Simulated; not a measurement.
## V_Li (+1) in a 64-atom cell of LiTaF6 (R-3)

One charge state (+1) of a vacancy in LiTaF6 (R-3), run in a cell of 64 host atoms with 1 Li taken out.

Main program and level: unnamed code; plane-wave PAW DFT, PBEsol; relaxation and single points of a defect supercell at fixed charge in a uniform background.

### 1. The structure

The cell holds 63 atoms: 7 Li, 8 Ta and 48 F. Its edges and angles: a = 11.134 Å, b = 11.134 Å, c = 11.134 Å, α = 60.0°, β = 60.0°, γ = 60.0°. It derives from LiTaF6 (space group R-3). Nearest the centre at fractional (0.250, 0.750, 0.750): F28 at 2.03 Å, F30 at 2.03 Å, F29 at 2.03 Å, F26 at 2.03 Å, F31 at 2.03 Å, F27 at 2.03 Å, Ta2 at 3.94 Å, Ta49 at 3.94 Å. The cell carries charge +1.

Known beforehand: the electronic dielectric constant, 2.05, and the static one, 6.02, from a response run on this crystal (DFPT, PBEsol) at that run's own cell.

The cell's shortest repeat is 11.1 Å.

The total moment is held at 2 μB.

### 2. Geometry, PBEsol

Random displacements of about 0.05 Å break the site symmetry at the start, so that the relaxation can reach a distorted minimum if there is one. Forces are taken at one point at (¼, ¼, ¼). The cell holds 1 electron fewer than the neutral one, with a uniform background that keeps it neutral on the whole. The moment is locked at 2 μB to get this spin state; other moments, where tried, are runs of their own.

A first try with fixed occupations did not converge (112 cycles in all, 3.3 min). This run has a Fermi–Dirac width of 0.01 eV.

qp1_M2.relax_smeared/input.yaml reads:

```yaml
crystal:
  lattice:
    - [5.56337654, 3.21201698, 9.09339948]
    - [-5.56337654, 3.21201698, 9.09339948]
    - [0.0, -6.42403385, 9.09339952]
  atoms:
    - { symbol: Li, position: [0.25, 0.25, 0.25] }
    - { symbol: Ta, position: [0.0, 0.0, 0.0] }
    - { symbol: F, position: [0.37582076, 0.12111146, 0.38199118] }
    - { symbol: F, position: [0.12111146, 0.38199118, 0.37582076] }
    - { symbol: F, position: [0.38199118, 0.37582076, 0.12111146] }
    - { symbol: F, position: [0.12417924, 0.37888854, 0.11800882] }
    - { symbol: F, position: [0.37888854, 0.11800882, 0.12417924] }
    - { symbol: F, position: [0.11800882, 0.12417924, 0.37888854] }
    - { symbol: Li, position: [0.25, 0.25, 0.75] }
    - { symbol: Ta, position: [0.0, 0.0, 0.5] }
    - { symbol: F, position: [0.37582076, 0.12111146, 0.88199118] }
    - { symbol: F, position: [0.12111146, 0.38199118, 0.87582076] }
    - { symbol: F, position: [0.38199118, 0.37582076, 0.62111146] }
    - { symbol: F, position: [0.12417924, 0.37888854, 0.61800882] }
    - { symbol: F, position: [0.37888854, 0.11800882, 0.62417924] }
    - { symbol: F, position: [0.11800882, 0.12417924, 0.87888854] }
    - { symbol: Li, position: [0.25, 0.75, 0.25] }
    - { symbol: Ta, position: [0.0, 0.5, 0.0] }
    - { symbol: F, position: [0.37582076, 0.62111146, 0.38199118] }
    - { symbol: F, position: [0.12111146, 0.88199118, 0.37582076] }
    - { symbol: F, position: [0.38199118, 0.87582076, 0.12111146] }
    - { symbol: F, position: [0.12417924, 0.87888854, 0.11800882] }
    - { symbol: F, position: [0.37888854, 0.61800882, 0.12417924] }
    - { symbol: F, position: [0.11800882, 0.62417924, 0.37888854] }
    - { symbol: Ta, position: [0.0, 0.5, 0.5] }
    - { symbol: F, position: [0.37582076, 0.62111146, 0.88199118] }
    - { symbol: F, position: [0.12111146, 0.88199118, 0.87582076] }
    - { symbol: F, position: [0.38199118, 0.87582076, 0.62111146] }
    - { symbol: F, position: [0.12417924, 0.87888854, 0.61800882] }
    - { symbol: F, position: [0.37888854, 0.61800882, 0.62417924] }
    - { symbol: F, position: [0.11800882, 0.62417924, 0.87888854] }
    - { symbol: Li, position: [0.75, 0.25, 0.25] }
    - { symbol: Ta, position: [0.5, 0.0, 0.0] }
    - { symbol: F, position: [0.87582076, 0.12111146, 0.38199118] }
    - { symbol: F, position: [0.62111146, 0.38199118, 0.37582076] }
    - { symbol: F, position: [0.88199118, 0.37582076, 0.12111146] }
    - { symbol: F, position: [0.62417924, 0.37888854, 0.11800882] }
    - { symbol: F, position: [0.87888854, 0.11800882, 0.12417924] }
    - { symbol: F, position: [0.61800882, 0.12417924, 0.37888854] }
    - { symbol: Li, position: [0.75, 0.25, 0.75] }
    - { symbol: Ta, position: [0.5, 0.0, 0.5] }
    - { symbol: F, position: [0.87582076, 0.12111146, 0.88199118] }
    - { symbol: F, position: [0.62111146, 0.38199118, 0.87582076] }
    - { symbol: F, position: [0.88199118, 0.37582076, 0.62111146] }
    - { symbol: F, position: [0.62417924, 0.37888854, 0.61800882] }
    - { symbol: F, position: [0.87888854, 0.11800882, 0.62417924] }
    - { symbol: F, position: [0.61800882, 0.12417924, 0.87888854] }
    - { symbol: Li, position: [0.75, 0.75, 0.25] }
    - { symbol: Ta, position: [0.5, 0.5, 0.0] }
    - { symbol: F, position: [0.87582076, 0.62111146, 0.38199118] }
    - { symbol: F, position: [0.62111146, 0.88199118, 0.37582076] }
    - { symbol: F, position: [0.88199118, 0.87582076, 0.12111146] }
    - { symbol: F, position: [0.62417924, 0.87888854, 0.11800882] }
    - { symbol: F, position: [0.87888854, 0.61800882, 0.12417924] }
    - { symbol: F, position: [0.61800882, 0.62417924, 0.37888854] }
    - { symbol: Li, position: [0.75, 0.75, 0.75] }
    - { symbol: Ta, position: [0.5, 0.5, 0.5] }
    - { symbol: F, position: [0.87582076, 0.62111146, 0.88199118] }
    - { symbol: F, position: [0.62111146, 0.88199118, 0.87582076] }
    - { symbol: F, position: [0.88199118, 0.87582076, 0.62111146] }
    - { symbol: F, position: [0.62417924, 0.87888854, 0.61800882] }
    - { symbol: F, position: [0.87888854, 0.61800882, 0.62417924] }
    - { symbol: F, position: [0.61800882, 0.62417924, 0.87888854] }
  host:
    repeats: [2, 2, 2]
    atoms:
      - { symbol: Li, position: [0.5, 0.5, 0.5] }
      - { symbol: Ta, position: [0.0, 0.0, 0.0] }
      # ... 6 more atoms of the perfect host
total_charge: 1
basis:
  ecutwfc: 420
  xc_grid: 2
hamiltonian:
  xc: pbesol
kpoints:
  mp_grid: { grid: [1, 1, 1], shift: [0.25, 0.25, 0.25] }
magnetization:
  spin_polarized: true
  initial_magnetization: 2
  spin_locking: { lock_magnetization: hard }
scf:
  occupations: { method: fermi_dirac, width: 0.01 }
  max_iter: 60
output:
  forces: true
  charged_corrections:
    epsilon: 2.05
    static_epsilon: 6.02
    defect_position: [0.25, 0.75, 0.75]
relax:
  f_tol: 0.02
  max_steps: 80
  random_displacement: { amplitude: 0.05, seed: 9354 }
checkpoint:
  write: "../qp1_M2.relax_smeared.run"
  compress: false
  write_wavefunctions: true
  write_every: 100000
```

Launch:

```console
$ dft run input.yaml --threads 4 --pin off --max-ram 7536MiB --backend cpu --events-out ev --progress --plain --runs-dir out
```

Numbers of over 12 decimals in the logs are rounded to 6 here.

The program printed:

```text
[... repeated set-up lines and file paths are left out, and long positions are rounded to six places ...]
Engine: dft, aarch64-unknown-linux-gnu
Pseudopotentials: kind: paw
Pseudopotential: Li, paw, valence charge 3, recommended cutoff 420 eV (normal), Li.paw
Pseudopotential: Ta, paw, valence charge 13, recommended cutoff 420 eV (normal), Ta.paw
Pseudopotential: F, paw, valence charge 7, recommended cutoff 420 eV (normal), F.paw
Functional definition: PBEsol
  exchange = pbesol_x
  correlation = pbesol_c
Crystal: 63 atoms, lattice volume = 974.976 Å³
Basis set: ecut = 420 eV, 19063 PW (Γ), exchange–correlation on 150×150×150 points (8 copies of the dense FFT grid, shifted against one another)
Bands: 294, of which v1, the nominal top of the filled ones, is band 230 counted from 1 (229 counted from 0)
Symmetry: 1 space group operations
k-points: 1
Non-local potential: Li, projectors of the file, l = 0: 3, l = 1: 2, l = 2: 1
Non-local potential: Ta, projectors of the file, l = 0: 3, l = 1: 2, l = 2: 2, l = 3: 1
Non-local potential: F, projectors of the file, l = 0: 2, l = 1: 2, l = 2: 1
PAW form: soft (Blöchl's): semilocal exchange-correlation on the pseudo side does not see the compensation charge
PAW frozen core: Ta, regenerated for the run's functional, and the local potential with it (the file was generated under x = pbe(κ = 0.804, μ = 0.219515), c = pbe(β = 0.066725))
PAW frozen core: F, regenerated for the run's functional, and the local potential with it (the file was generated under x = pbe(κ = 0.804, μ = 0.219515), c = pbe(β = 0.066725))
PAW one-centre angular grid: Li, 110 points (default); XC on 64 Gauss nodes
PAW one-centre angular grid: Ta, 590 points (default); XC on 64 Gauss nodes
PAW one-centre angular grid: F, 110 points (default); XC on 64 Gauss nodes
Initial density: superposition of atomic densities (chi_scale 0.1, normalization cell, long waves kept (reshape's long-wave potential 0.23 eV rms))
Starting moments: Σ|m| = 2 μB on 63 of 63 sites
Initial wavefunctions: pseudopotential atomic-orbital guess
Functional: x = pbesol(κ = 0.804, μ = 0.123457), c = pbesol(β = 0.046)
SCF iter   1: F=—  HF=-118345.493466 eV  |F-HF|=—  |Δ(HF+E_count)|=         —  Δρ=4.06e-2 (↑3.74e-2 ↓4.06e-2)  dr2=8.72e1  dr2_m=2.59e-1  M=2.000 μB ∫|m|=2.061 μB  β_m=0.30  ethr=3.10e-3  ⟨swp⟩=6.0  Hψ=2178  notcnv=0  defer=10
preconditioner: auto → Resta (q_TF=auto, 2.407 Å⁻¹)  ε∞=3.7  [insulator: Δε(μ)=0.153 eV  Ē_g=14.166 eV  σ=0.010 eV  W_gap=0.59  n_scr=258 (ndim 8)  ℏωp=23.2 eV  f_vac=0.210  D(μ)=65.20/eV (n_scr^D=706)  ε∞_Penn≈3.7]
spin=Collinear: Resta preconditioning applied to the charge; magnetization (m = ρ↑ − ρ↓) channel mixes plain (no charge-response kernel on spin).
SCF iter   2: F=—  HF=-118335.861156 eV  |F-HF|=—  |Δ(HF+E_count)|=    9.63e0  Δρ=2.04e-2 (↑1.88e-2 ↓2.04e-2)  dr2=2.47e1  dr2_m=1.48e-1  M=2.000 μB ∫|m|=2.094 μB  β_m=0.44  ethr=3.10e-3  ⟨swp⟩=3.0  Hψ=1186  notcnv=0  defer=88
SCF iter   3: F=—  HF=-118349.207067 eV  |F-HF|=—  |Δ(HF+E_count)|=    1.33e1  Δρ=7.82e-3 (↑7.82e-3 ↓7.15e-3)  dr2=2.58e0  dr2_m=2.30e-2  M=2.000 μB ∫|m|=2.168 μB  β_m=0.64  ethr=3.10e-3  ⟨swp⟩=3.0  Hψ=1182  notcnv=0  defer=90
SCF iter   4: F=—  HF=-118357.327403 eV  |F-HF|=—  |Δ(HF+E_count)|=    8.12e0  Δρ=3.79e-3 (↑3.63e-3 ↓3.79e-3)  dr2=8.56e-1  dr2_m=5.19e-3  M=2.000 μB ∫|m|=2.226 μB  β_m=0.82  ethr=5.62e-4  ⟨swp⟩=4.5  Hψ=1273  notcnv=0  defer=93
SCF iter   5: F=—  HF=-118358.015766 eV  |F-HF|=—  |Δ(HF+E_count)|=   6.88e-1  Δρ=2.37e-3 (↑1.89e-3 ↓2.37e-3)  dr2=1.07e-1  dr2_m=1.32e-3  M=2.000 μB ∫|m|=2.257 μB  β_m=0.73  ethr=1.86e-4  ⟨swp⟩=4.0  Hψ=1005  notcnv=0  defer=94
SCF iter   6: F=—  HF=-118358.020177 eV  |F-HF|=—  |Δ(HF+E_count)|=         —  Δρ=8.20e-4 (↑7.12e-4 ↓8.20e-4)  dr2=2.86e-2  dr2_m=2.55e-4  M=2.000 μB ∫|m|=2.265 μB  β_m=0.73  ethr=2.34e-5  ⟨swp⟩=3.5  Hψ=1003  notcnv=0  defer=94
SCF iter   7: F=—  HF=-118358.056833 eV  |F-HF|=—  |Δ(HF+E_count)|=   3.67e-2  Δρ=5.20e-4 (↑2.50e-4 ↓5.20e-4)  dr2=5.87e-3  dr2_m=5.29e-4  M=2.000 μB ∫|m|=2.265 μB  β_m=0.86  ethr=6.23e-6  ⟨swp⟩=7.0  Hψ=990  notcnv=0  defer=90
SCF iter   8: F=—  HF=-118358.063051 eV  |F-HF|=—  |Δ(HF+E_count)|=   6.22e-3  Δρ=3.69e-4 (↑2.03e-4 ↓3.69e-4)  dr2=2.22e-3  dr2_m=1.82e-4  M=2.000 μB ∫|m|=2.264 μB  β_m=0.73  ethr=1.28e-6  ⟨swp⟩=4.0  Hψ=968  notcnv=0  defer=90
SCF iter   9: F=—  HF=-118358.063834 eV  |F-HF|=—  |Δ(HF+E_count)|=   7.83e-4  Δρ=1.30e-4 (↑6.83e-5 ↓1.30e-4)  dr2=2.28e-4  dr2_m=4.48e-5  M=2.000 μB ∫|m|=2.264 μB  β_m=0.79  ethr=4.84e-7  ⟨swp⟩=2.0  Hψ=948  notcnv=0  defer=90
SCF iter  10: F=—  HF=-118358.064017 eV  |F-HF|=—  |Δ(HF+E_count)|=   1.83e-4  Δρ=8.25e-5 (↑2.11e-5 ↓8.25e-5)  dr2=8.64e-5  dr2_m=1.39e-5  M=2.000 μB ∫|m|=2.264 μB  β_m=0.89  ethr=4.95e-8  ⟨swp⟩=2.0  Hψ=951  notcnv=0  defer=90
SCF iter  11: F=—  HF=-118358.064046 eV  |F-HF|=—  |Δ(HF+E_count)|=   2.85e-5  Δρ=3.23e-5 (↑1.68e-5 ↓3.23e-5)  dr2=1.63e-5  dr2_m=1.44e-6  M=2.000 μB ∫|m|=2.264 μB  β_m=0.73  ethr=1.88e-8  ⟨swp⟩=2.0  Hψ=900  notcnv=0  defer=90
SCF iter  12: F=—  HF=-118358.064047 eV  |F-HF|=—  |Δ(HF+E_count)|=   1.45e-6  Δρ=1.06e-5 (↑5.33e-6 ↓1.06e-5)  dr2=1.40e-6  dr2_m=2.83e-7  M=2.000 μB ∫|m|=2.264 μB  β_m=0.76  ethr=3.54e-9  ⟨swp⟩=2.0  Hψ=970  notcnv=0  defer=90
SCF iter  13: F=—  HF=-118358.064048 eV  |F-HF|=—  |Δ(HF+E_count)|=   7.69e-7  Δρ=2.61e-6 (↑1.86e-6 ↓2.61e-6)  dr2=1.47e-7  dr2_m=7.43e-9  M=2.000 μB ∫|m|=2.264 μB  β_m=0.78  ethr=3.04e-10  ⟨swp⟩=2.0  Hψ=926  notcnv=0  defer=90
SCF iter  14: F=—  HF=-118358.064048 eV  |F-HF|=—  |Δ(HF+E_count)|=   1.42e-7  Δρ=1.21e-5 (↑1.19e-6 ↓1.21e-5)  dr2=1.76e-6  dr2_m=3.08e-7  M=2.000 μB ∫|m|=2.264 μB  β_m=0.74  ethr=3.19e-11  ⟨swp⟩=1.0  Hψ=1546  notcnv=0
SCF iter  15: F=-118358.064048 eV  HF=-118358.064048 eV  |F-HF|=4.19e-8  |Δ(HF+E_count)|=   3.58e-8  Δρ=1.87e-6 (↑4.69e-7 ↓1.87e-6)  dr2=5.25e-8  dr2_m=7.19e-9  M=2.000 μB ∫|m|=2.264 μB  ethr=3.19e-11  ⟨swp⟩=2.0  Hψ=876  notcnv=0
SCF 1 converged in 15 iterations: F = -118358.064048 eV  dr2 = 5.25e-8
  greatest PAW one-centre occupation: 1.000 electrons in one spin orbital (limit 2), on the Ta atom at site 24 (counted from 0), in its partial waves of l = 0
relax step   1: F+E_penalty+E_count = -118358.06404802 eV  Δ(F+E_penalty+E_count) = +0.000e0 eV  max|allowed force component| = 2.693e0 eV/Å  Δτ_max = 0.0000 Å  (15 SCF iters, dr2 threshold 1.00e-5 eV, accepted)
[... the SCF cycles and remarks between the steps are left out from here to the last step ...]
relax step   2: F+E_penalty+E_count = -118358.83707926 eV  Δ(F+E_penalty+E_count) = -7.730e-1 eV  max|allowed force component| = 1.089e0 eV/Å  Δτ_max = 0.0719 Å  (12 SCF iters, dr2 threshold 1.00e-4 eV, accepted)
relax step   3: F+E_penalty+E_count = -118358.99689047 eV  Δ(F+E_penalty+E_count) = -1.598e-1 eV  max|allowed force component| = 1.014e-1 eV/Å  Δτ_max = 0.0665 Å  (9 SCF iters, dr2 threshold 7.41e-5 eV, accepted)
relax step   4: F+E_penalty+E_count = -118359.00225605 eV  Δ(F+E_penalty+E_count) = -5.366e-3 eV  max|allowed force component| = 3.524e-2 eV/Å  Δτ_max = 0.0290 Å  (10 SCF iters, dr2 threshold 6.43e-7 eV, accepted)
SCF iter   1: F=—  HF=-118359.001818 eV  |F-HF|=—  |Δ(HF+E_count)|=         —  Δρ=6.72e-4 (↑3.89e-4 ↓6.72e-4)  dr2=5.29e-3  dr2_m=1.06e-3  M=2.000 μB ∫|m|=2.272 μB  β_m=0.65  ethr=5.62e-6  ⟨swp⟩=6.0  Hψ=1558  notcnv=0  defer=78
SCF iter   2: F=—  HF=-118359.003796 eV  |F-HF|=—  |Δ(HF+E_count)|=   1.98e-3  Δρ=6.81e-4 (↑3.27e-4 ↓6.81e-4)  dr2=1.26e-2  dr2_m=3.66e-4  M=2.000 μB ∫|m|=2.273 μB  β_m=0.27  ethr=1.15e-6  ⟨swp⟩=3.0  Hψ=1195  notcnv=0  defer=78
SCF iter   3: F=—  HF=-118359.002992 eV  |F-HF|=—  |Δ(HF+E_count)|=   8.04e-4  Δρ=1.89e-4 (↑1.87e-4 ↓1.89e-4)  dr2=2.40e-4  dr2_m=1.13e-4  M=2.000 μB ∫|m|=2.272 μB  β_m=0.38  ethr=1.15e-6  ⟨swp⟩=2.0  Hψ=987  notcnv=0  defer=78
SCF iter   4: F=—  HF=-118359.003043 eV  |F-HF|=—  |Δ(HF+E_count)|=   5.10e-5  Δρ=1.32e-4 (↑6.76e-5 ↓1.32e-4)  dr2=2.19e-4  dr2_m=4.61e-5  M=2.000 μB ∫|m|=2.273 μB  β_m=0.33  ethr=5.21e-8  ⟨swp⟩=2.0  Hψ=849  notcnv=0  defer=78
SCF iter   5: F=—  HF=-118359.003061 eV  |F-HF|=—  |Δ(HF+E_count)|=   1.76e-5  Δρ=4.61e-5 (↑4.31e-5 ↓4.61e-5)  dr2=1.85e-5  dr2_m=1.12e-5  M=2.000 μB ∫|m|=2.272 μB  β_m=0.40  ethr=4.75e-8  ⟨swp⟩=2.5  Hψ=929  notcnv=0  defer=78
SCF iter   6: F=—  HF=-118359.003062 eV  |F-HF|=—  |Δ(HF+E_count)|=   1.30e-6  Δρ=2.30e-5 (↑1.18e-5 ↓2.30e-5)  dr2=4.49e-6  dr2_m=2.17e-6  M=2.000 μB ∫|m|=2.273 μB  β_m=0.41  ethr=4.01e-9  ⟨swp⟩=2.5  Hψ=992  notcnv=0  defer=78
SCF iter   7: F=—  HF=-118359.003062 eV  |F-HF|=—  |Δ(HF+E_count)|=   3.13e-8  Δρ=8.68e-6 (↑5.69e-6 ↓8.68e-6)  dr2=6.01e-7  dr2_m=3.08e-7  M=2.000 μB ∫|m|=2.273 μB  β_m=0.47  ethr=9.76e-10  ⟨swp⟩=2.0  Hψ=847  notcnv=0  defer=78
SCF iter   8: F=—  HF=-118359.003062 eV  |F-HF|=—  |Δ(HF+E_count)|=   2.44e-8  Δρ=3.82e-6 (↑2.45e-6 ↓3.82e-6)  dr2=2.48e-7  dr2_m=4.25e-8  M=2.000 μB ∫|m|=2.273 μB  β_m=0.44  ethr=1.31e-10  ⟨swp⟩=2.0  Hψ=887  notcnv=0  defer=78
SCF iter   9: F=—  HF=-118359.003062 eV  |F-HF|=—  |Δ(HF+E_count)|=   6.96e-9  Δρ=2.39e-6 (↑1.26e-6 ↓2.39e-6)  dr2=1.02e-7  dr2_m=1.45e-8  M=2.000 μB ∫|m|=2.273 μB  β_m=0.39  ethr=5.38e-11  ⟨swp⟩=2.0  Hψ=852  notcnv=0  defer=78
SCF iter  10: F=—  HF=-118359.003062 eV  |F-HF|=—  |Δ(HF+E_count)|=   4.69e-9  Δρ=6.39e-7 (↑4.20e-7 ↓6.39e-7)  dr2=5.24e-9  dr2_m=1.28e-9  M=2.000 μB ∫|m|=2.273 μB  β_m=0.38  ethr=2.21e-11  ⟨swp⟩=2.0  Hψ=676  notcnv=0  defer=78
SCF iter  11: F=-118359.003062 eV  HF=-118359.003062 eV  |F-HF|=8.66e-9  |Δ(HF+E_count)|=   1.75e-9  Δρ=7.41e-7 (↑2.30e-7 ↓7.41e-7)  dr2=9.65e-9  dr2_m=1.07e-9  M=2.000 μB ∫|m|=2.273 μB  ethr=1.14e-12  ⟨swp⟩=1.0  Hψ=1498  notcnv=0
SCF 5 converged in 11 iterations: F = -118359.003062 eV  dr2 = 9.65e-9
relax step   5: F+E_penalty+E_count = -118359.00306224 eV  Δ(F+E_penalty+E_count) = -8.062e-4 eV  max|allowed force component| = 3.671e-3 eV/Å  Δτ_max = 0.0097 Å  (11 SCF iters, accepted)
NSCF: frozen V_eff on 1 k-points
the band table was solved once a step of the walk had ended and its energy, with any forces and stress, was formed, with the checks that follow a solve (2199 applications of the Hamiltonian). They found nothing against the state; [...]
SCF converged after 11 iterations
Stability checked in part: among states of this total moment the steps that led to this state did not find it unstable. No probe was made; neither looks for a lower state of another moment (fixed_total_moment; see scf.lower_state_search)
Magnetization: 2.0000 μB (231.0000 up, 229.0000 down)
Absolute magnetization: 2.2729 μB (∫|ρ↑−ρ↓|, with the PAW one-centre terms)
Spin contamination: 0.0014 ħ² per cell (⟨S²⟩ above its minimum at these occupations)
Per-site moments (μB) at R_I (Å): [(-0.00026362, 0.835180), (-0.00566148, 0.773271), (0.038848, 0.788132), [... 60 left out ...]
Free energy (F): -118359.003062 eV
Harris-Foulkes:  -118359.003062 eV  (|F-HF|=8.66e-9)
Internal energy: -118358.974370 eV  (E = F + TS)
E sigma→0 (E₀):  -118358.988716 eV
Entropy (-TS):   -0.028692 eV (-0.455 meV/atom)
Fermi energy:    -1.137778 (↑ 2.008356, ↓ -1.137839) eV
--- Per-component energies (eV) ---
  E_band       = -6062.587804
  E_kinetic    = 12882.078360
  E_local      = -47598.757565  (includes V_loc(G=0)·N_el)
  E_nonlocal   = 3442.527784
  E_hartree    = 17948.285430
  E_xc         = -5537.659270
  E_vxc        = -6530.419551  (∫ρ·V_xc dr)
  E_paw        = -75607.535714  (= ΣΔE_a)
  E_vpaw       = -4154.686271  (= ΣTr[D̂ρ^β])
  E_aug_tail   = 0.098979  (compensation charges beyond the density's cutoff)
  E_ewald      = -23891.758793
  E_core_change = 3.746418  (= ΣΔE_core)
  E_smearing   = -0.028692  (= −TS)
  E_closure    = -0.000000  (closes the sum)
  E_deformation_potential = 9.666166  (in the stress; not in F)
  Σ components = -118359.003062   (vs F -118359.003062, Δ=0.00e0)
--- Forces (eV/Å), atoms counted from 1 ---
  atom   1  Li     0.00008256     0.00062525    -0.00029084
  atom   2  Ta    -0.00197164     0.00075467    -0.00297725
  [... 7 atoms left out ...]
  atom  10  Ta    -0.00253504     0.00117862     0.00367117
  [... 15 atoms left out ...]
  atom  26  F      0.00235386    -0.00095563     0.00249277
  atom  27  F     -0.00211286    -0.00190847     0.00203943
  atom  28  F     -0.00044579     0.00200250     0.00188291
  atom  29  F     -0.00187535     0.00059879    -0.00216475
  atom  30  F      0.00186296     0.00166999    -0.00202426
  atom  31  F      0.00005575    -0.00204755    -0.00168735
  [... 9 atoms left out ...]
  atom  41  Ta    -0.00022386     0.00139051    -0.00202982
  [... 7 atoms left out ...]
  atom  49  Ta     0.00135824    -0.00079238    -0.00316574
  [... 14 atoms left out ...]
  max |Σ_I F_I| component: 3.30e-5 eV/Å
--- Charged-cell corrections in eV (Makov–Payne, q = +1.000 e, ε = 6.020) ---
  F (periodic)     = -118359.003062  (uncorrected; the corrections below are reported, never added to it)
  E_corr1          = +0.348364  (monopole, q²α_M/2εL)
  F Makov-Payne    = -118358.654698  (F + E_corr1; no measured alignment; for a localised charge, not one spread in a band: unchecked)
  no potential alignment in this run, which stands beside a crystal: run the host's input off dft write-host-input, and read the two finished runs by dft place-levels (neither reads a slab, a wire or a sheet, whose cell leaves a vacuum)
--- Band table (eV) ---
  k-point 0 ↑: bands = ["-67.2571", "-67.2571", "-67.2570", "-67.2570", [... 286 left out ...] "12.4010", "12.4983", "12.4986", "12.7230"]
  k-point 0 ↓: bands = ["-67.2634", "-67.2634", "-67.2633", "-67.2633", [... 286 left out ...] "12.4198", "12.5169", "12.5172", "12.7389"]
--- Relaxed structure (5 steps of the walk, 5 accepted, 0 SCFs on fresh bases) ---
  F+E_penalty+E_count = -118359.00306224 eV   max|allowed force component| = 3.671e-3 eV/Å
  atoms:
    - { symbol: Li, position: [0.250527, 0.250034, 0.249454] }
    - { symbol: Ta, position: [0.001053, -0.000325, -0.001011] }
    [... 7 atoms left out ...]
    - { symbol: Ta, position: [0.001080, -0.000487, 0.499872] }
    [... 15 atoms left out ...]
    - { symbol: F, position: [0.380250, 0.619495, 0.880509] }
    - { symbol: F, position: [0.120377, 0.881590, 0.878890] }
    - { symbol: F, position: [0.382104, 0.879530, 0.618445] }
    - { symbol: F, position: [0.120771, 0.880636, 0.618379] }
    - { symbol: F, position: [0.380907, 0.618580, 0.619854] }
    - { symbol: F, position: [0.119092, 0.620542, 0.880300] }
    [... 9 atoms left out ...]
    - { symbol: Ta, position: [0.500204, -0.000387, 0.499847] }
    [... 7 atoms left out ...]
    - { symbol: Ta, position: [0.499997, 0.500591, -0.001035] }
    [... 14 atoms left out ...]
```

Run time: 4 min. Hardware: 4 threads of Arm Neoverse V1, shared host; peak memory 3.2 GiB.

[end of part 1 of 2]

[Logs are printed without paths, hosts, clocks, repeated set-up lines and the standing remarks that a program may print on its own settings, such as how far it seeks lower states.]

[Hosts, paths, dates, database ids (printed as entryN), source tags and the programs' standing remarks are cut or masked in the printed files.]

[A defect's name tells the site on which it was built; relaxed atoms can leave that site.]

[For some hosts the program warned that the k-mesh of the response run may be too coarse for force constants and the static dielectric constant; such warnings are not shown here.]
